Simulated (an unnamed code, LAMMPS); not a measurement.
**Aqueous NH4+ and triflate, 1.9 mol of salt per kg of water on h-BN at 400 K (164 atoms), the geometry as built**

29 H2O, 1 NH4+, 1 triflate placed at random, at 1.12 g/cm³, on a fixed slab of 2 layer(s) of h-BN, 4 x 2 rectangular cells, a = 2.5 Å, filling the gap to the slab's periodic image; overlaps pushed apart, then 10 ps at 420 K with MMFF94 bonds, angles, torsions, charges and radii (Halgren, J. Comput. Chem. 17, 490 (1996)) in harmonic and 12-6 forms; SPC/E water (Berendsen, Grigera and Straatsma, J. Phys. Chem. 91, 6269 (1987)); UFF radii (Rappe et al., J. Am. Chem. Soc. 114, 10024 (1992)) and scaled formal charges on the fixed solid. Snapshot after 20 ps at 400 K and fixed volume.

Calculated values (unnamed code, Kohn-Sham DFT, revPBE+D4, PAW (set soft_2), plane waves; cutoff 420 eV, Γ point, fixed occupations) for the geometry as built.

Extended XYZ; positions in Å, forces in eV/Å, q the intrinsic-atomic-orbital charge in e:

```xyz
164
Lattice="10.000 0.000 0.000 0.000 8.660 0.000 0.000 0.000 18.565" Properties=species:S:1:pos:R:3:charge:R:1:forces:R:3 pbc="T T T"
B 0.000 0.000 0.000 0.38 0.045 0.130 0.082
N 1.250 0.722 0.000 -0.39 0.010 -0.130 0.088
B 1.250 2.165 0.000 0.40 -0.015 0.145 -0.067
N 0.000 2.887 0.000 -0.40 -0.029 -0.144 0.090
B 0.000 4.330 0.000 0.40 -0.021 0.109 -0.033
N 1.250 5.052 0.000 -0.40 0.033 -0.093 0.041
B 1.250 6.495 0.000 0.39 -0.006 0.134 0.044
N 0.000 7.217 0.000 -0.39 0.011 -0.112 0.030
B 2.500 0.000 0.000 0.39 -0.080 0.116 0.045
N 3.750 0.722 0.000 -0.40 -0.014 -0.086 -0.048
B 3.750 2.165 0.000 0.37 -0.072 0.160 0.182
N 2.500 2.887 0.000 -0.39 0.105 -0.107 0.111
B 2.500 4.330 0.000 0.39 -0.016 0.104 0.073
N 3.750 5.052 0.000 -0.39 -0.005 -0.179 0.034
B 3.750 6.495 0.000 0.39 0.101 0.167 0.008
N 2.500 7.217 0.000 -0.39 -0.001 -0.125 0.035
B 5.000 0.000 0.000 0.39 0.091 0.020 0.037
N 6.250 0.722 0.000 -0.39 -0.014 -0.037 0.086
B 6.250 2.165 0.000 0.39 -0.021 0.033 0.088
N 5.000 2.887 0.000 -0.39 -0.007 -0.115 0.111
B 5.000 4.330 0.000 0.38 -0.003 0.196 0.159
N 6.250 5.052 0.000 -0.39 0.071 -0.298 0.203
B 6.250 6.495 0.000 0.40 0.000 0.216 -0.081
N 5.000 7.217 0.000 -0.39 -0.046 -0.080 0.140
B 7.500 0.000 0.000 0.39 -0.054 0.019 0.023
N 8.750 0.722 0.000 -0.40 0.016 -0.111 0.002
B 8.750 2.165 0.000 0.39 0.103 0.138 0.048
N 7.500 2.887 0.000 -0.40 -0.038 -0.131 -0.053
B 7.500 4.330 0.000 0.38 0.011 0.243 0.166
N 8.750 5.052 0.000 -0.39 -0.012 -0.151 0.059
B 8.750 6.495 0.000 0.39 -0.099 0.144 -0.028
N 7.500 7.217 0.000 -0.39 -0.016 -0.108 0.172
B 0.000 1.443 3.350 0.40 0.083 0.308 -0.027
N 1.250 2.165 3.350 -0.39 0.032 -0.130 -0.178
B 1.250 3.608 3.350 0.40 -0.085 -0.007 -0.031
N 0.000 4.330 3.350 -0.39 0.016 -0.110 0.013
B 0.000 5.774 3.350 0.39 -0.036 0.116 -0.078
N 1.250 6.495 3.350 -0.39 0.018 -0.118 -0.001
B 1.250 7.939 3.350 0.38 0.071 0.092 -0.181
N 0.000 0.000 3.350 -0.39 0.033 -0.162 0.121
B 2.500 1.443 3.350 0.39 -0.083 0.223 -0.095
N 3.750 2.165 3.350 -0.39 -0.021 -0.114 0.011
B 3.750 3.608 3.350 0.38 0.062 0.047 -0.161
N 2.500 4.330 3.350 -0.39 0.056 -0.083 0.085
B 2.500 5.774 3.350 0.38 -0.028 0.194 -0.164
N 3.750 6.495 3.350 -0.39 -0.052 -0.195 0.021
B 3.750 7.939 3.350 0.40 0.073 0.170 -0.052
N 2.500 0.000 3.350 -0.39 -0.043 -0.172 0.036
B 5.000 1.443 3.350 0.40 0.051 0.126 -0.046
N 6.250 2.165 3.350 -0.39 0.005 -0.118 -0.057
B 6.250 3.608 3.350 0.40 0.029 0.084 -0.053
N 5.000 4.330 3.350 -0.39 -0.072 -0.117 0.003
B 5.000 5.774 3.350 0.39 0.116 0.172 -0.098
N 6.250 6.495 3.350 -0.39 -0.009 -0.153 -0.042
B 6.250 7.939 3.350 0.40 -0.019 0.104 -0.053
N 5.000 0.000 3.350 -0.39 -0.039 -0.142 -0.037
B 7.500 1.443 3.350 0.40 -0.052 0.143 -0.067
N 8.750 2.165 3.350 -0.39 0.008 -0.149 0.005
B 8.750 3.608 3.350 0.39 -0.005 0.137 -0.108
N 7.500 4.330 3.350 -0.39 0.007 -0.157 -0.012
B 7.500 5.774 3.350 0.40 -0.051 0.136 -0.059
N 8.750 6.495 3.350 -0.39 0.042 -0.113 0.003
B 8.750 7.939 3.350 0.39 -0.120 0.075 -0.113
N 7.500 0.000 3.350 -0.39 0.060 -0.143 -0.006
O 3.039 4.569 8.908 -0.86 0.924 -0.967 -0.932
S 3.438 4.877 10.271 2.21 -1.321 0.377 0.125
O 3.026 3.803 11.165 -0.83 0.627 0.661 0.518
O 2.814 6.167 10.583 -0.87 0.627 0.217 0.776
C 5.358 5.099 10.477 0.60 2.815 0.346 0.526
F 5.997 3.906 10.581 -0.21 -1.335 0.826 -0.173
F 5.912 5.758 9.395 -0.26 -1.287 -0.676 0.213
F 5.784 5.877 11.553 -0.26 -1.550 -0.962 -0.739
N 8.819 0.791 10.455 -0.61 1.425 -0.900 -0.539
H 8.520 0.892 9.489 0.33 -0.118 0.149 -0.762
H 7.987 0.833 11.015 0.35 -1.149 0.338 0.967
H 9.540 1.517 10.604 0.35 -0.267 -0.303 0.276
H 9.266 8.509 10.556 0.34 -0.217 1.019 -0.160
O 3.032 5.778 14.813 -0.70 0.068 -0.789 -0.862
H 3.296 6.613 14.329 0.38 -0.186 -0.378 0.273
H 3.010 5.013 14.170 0.40 0.164 1.226 0.546
O 5.553 5.570 15.726 -0.75 0.313 -0.821 0.364
H 5.802 4.647 16.018 0.38 -0.958 1.126 -0.583
H 4.593 5.583 15.446 0.37 0.678 -0.314 0.244
O 8.315 4.250 7.014 -0.75 -0.282 -0.544 -0.986
H 9.257 4.435 6.736 0.37 -0.701 -0.695 0.562
H 7.972 3.451 6.519 0.38 0.652 1.254 0.383
O 0.297 7.450 6.704 -0.73 -0.359 0.842 -0.365
H 9.381 7.514 7.099 0.38 0.889 0.260 -0.430
H 0.444 8.215 6.076 0.40 -0.394 -1.093 0.839
O 5.880 2.638 7.167 -0.78 -0.004 0.639 -0.210
H 5.019 2.144 7.053 0.38 0.584 0.612 -0.034
H 5.746 3.601 6.931 0.39 -0.586 -1.141 0.214
O 8.736 3.623 9.877 -0.82 -0.419 0.650 -0.268
H 8.139 3.763 9.088 0.38 1.041 0.216 0.959
H 8.839 4.484 10.374 0.37 -0.232 -0.869 -0.717
O 6.237 0.213 15.068 -0.75 -0.278 -0.732 0.246
H 5.310 0.074 14.720 0.38 0.515 -0.296 -0.019
H 6.663 7.987 15.248 0.39 -0.432 1.193 -0.206
O 1.937 7.894 12.348 -0.74 -0.415 -0.223 -0.298
H 0.951 7.820 12.498 0.38 0.790 0.148 -0.237
H 2.192 7.362 11.541 0.37 -0.459 0.500 1.459
O 7.881 6.716 15.290 -0.81 0.540 -0.557 -0.043
H 8.590 6.012 15.248 0.38 -0.631 0.744 0.283
H 6.988 6.284 15.412 0.37 0.421 -0.422 -0.008
O 0.304 5.220 15.176 -0.76 0.025 -0.013 -0.548
H 0.207 4.981 14.210 0.37 0.767 0.114 1.355
H 1.262 5.425 15.374 0.38 -0.991 -0.174 -0.618
O 1.979 2.114 15.338 -0.80 -0.403 0.498 0.024
H 1.461 1.270 15.478 0.37 -0.036 0.981 -0.462
H 1.432 2.756 14.800 0.38 0.220 -1.237 0.607
O 7.744 6.979 7.764 -0.78 -0.291 -0.309 -0.044
H 8.001 6.176 7.226 0.39 -1.027 0.269 0.844
H 6.985 6.744 8.372 0.40 1.310 0.128 -1.147
O 8.098 1.191 7.597 -0.77 0.005 -0.786 0.071
H 7.728 0.270 7.475 0.38 0.018 1.082 0.065
H 7.349 1.854 7.592 0.38 -0.138 -0.819 -0.244
O 8.990 8.003 12.889 -0.76 -0.172 -0.592 0.333
H 8.462 8.358 13.660 0.39 0.601 -1.036 -1.058
H 8.868 7.012 12.829 0.39 -0.183 1.432 0.403
O 4.269 4.947 6.673 -0.79 -0.603 0.158 -0.967
H 3.754 4.950 5.816 0.38 0.516 0.013 1.421
H 3.633 4.935 7.444 0.37 0.616 0.007 -1.157
O 0.879 7.961 9.596 -0.76 0.456 -0.925 -0.612
H 0.975 8.134 8.616 0.38 0.015 -0.641 1.085
H 1.364 7.119 9.836 0.36 -0.751 1.092 -1.011
O 4.522 2.380 12.766 -0.79 -0.579 0.581 0.328
H 3.776 2.895 12.344 0.36 1.252 -0.713 0.792
H 4.576 2.609 13.738 0.36 -0.301 -0.010 -0.747
O 1.515 1.736 11.125 -0.78 0.285 0.326 0.280
H 2.115 2.511 10.929 0.37 -0.572 -1.279 0.255
H 2.064 0.961 11.439 0.38 -0.583 0.797 -0.359
O 3.860 8.484 9.775 -0.80 -0.290 -0.230 -0.427
H 3.593 0.361 8.975 0.38 0.081 -0.958 0.731
H 3.286 7.667 9.833 0.35 0.854 1.408 -0.480
O 3.388 1.455 7.456 -0.72 0.051 0.790 0.169
H 3.370 2.218 8.102 0.39 -0.520 -0.715 -1.102
H 2.660 1.573 6.781 0.40 0.301 0.081 1.119
O 6.179 0.746 11.410 -0.82 -0.215 -0.495 -0.058
H 5.773 1.397 12.051 0.38 -0.320 -0.620 -0.748
H 5.461 0.167 11.023 0.38 0.554 1.124 0.507
O 0.030 5.364 11.712 -0.78 0.394 0.332 -0.701
H 9.880 4.598 12.337 0.36 0.501 -0.250 -0.664
H 0.781 5.145 11.090 0.37 -1.086 0.013 1.261
O 0.913 4.791 7.194 -0.77 0.619 0.440 0.144
H 0.814 5.741 6.898 0.38 0.417 -0.561 0.454
H 1.491 4.755 8.009 0.38 -0.837 0.316 -0.980
O 0.040 3.186 13.227 -0.75 -0.024 -0.417 -0.265
H 0.470 2.621 12.524 0.38 -0.263 0.036 0.415
H 9.200 2.744 13.542 0.39 0.367 -0.073 -0.151
O 0.929 8.275 15.282 -0.73 -0.512 -0.939 0.095
H 0.023 7.964 15.568 0.40 1.320 0.024 -0.563
H 1.368 7.563 14.733 0.38 -1.137 0.792 0.821
O 7.692 2.244 14.388 -0.78 0.357 1.409 0.552
H 7.543 3.035 14.983 0.38 0.064 -1.412 -0.683
H 7.231 1.445 14.774 0.37 -0.095 0.343 -0.150
O 3.607 8.508 14.387 -0.73 -0.265 -0.401 0.541
H 3.120 8.448 13.516 0.38 -0.064 0.486 0.636
H 2.996 0.219 15.086 0.39 0.723 -0.281 -1.345
O 4.825 2.812 15.431 -0.72 -0.093 -0.570 0.488
H 3.946 2.745 15.905 0.39 0.901 -0.478 -0.703
H 5.268 1.915 15.422 0.38 -0.774 0.900 0.523
O 0.693 1.834 6.583 -0.79 -0.229 0.475 -0.062
H 9.769 1.462 6.665 0.37 0.646 1.004 0.479
H 0.693 2.792 6.871 0.39 -0.449 -1.191 -0.377
```

The force components of 0.54 eV/Å r.m.s. hold both thermal displacement and the mismatch between the potential that made the cell and DFT, above all in bond lengths inside molecules. The network of contacts between molecules at the start is that of the classical potential that made the cell, and needn't be the one that DFT or experiment would give. Only the Γ point is sampled, in a cell whose shortest periodic width is 9 Å.

The r.m.s. force component is 0.544 eV/Å; the longest force, 2.88 eV/Å, acts on C69.

Cost of the run (unnamed code, SCF and DOS, revPBE+D4, B32H62CSN33O32F3, 164 atoms, k-mesh 1×1×1, cutoff 420 eV): 17 s of wall time on 4 threads of Intel Xeon 6975P-C (Granite Rapids), shared host.

[Logs are printed without paths, hosts, clocks, repeated set-up lines and the standing remarks that a program may print on its own settings, such as how far it seeks lower states.]

[Hosts, paths, dates, database ids (printed as entryN), source tags and the programs' standing remarks are cut or masked in the printed files.]

[The MMFF94 radii named for the starting cell were scaled by 0.96; in molecules described by MMFF94, hydrogen bound to N, O or S took a small fixed 12-6 site in their place.]
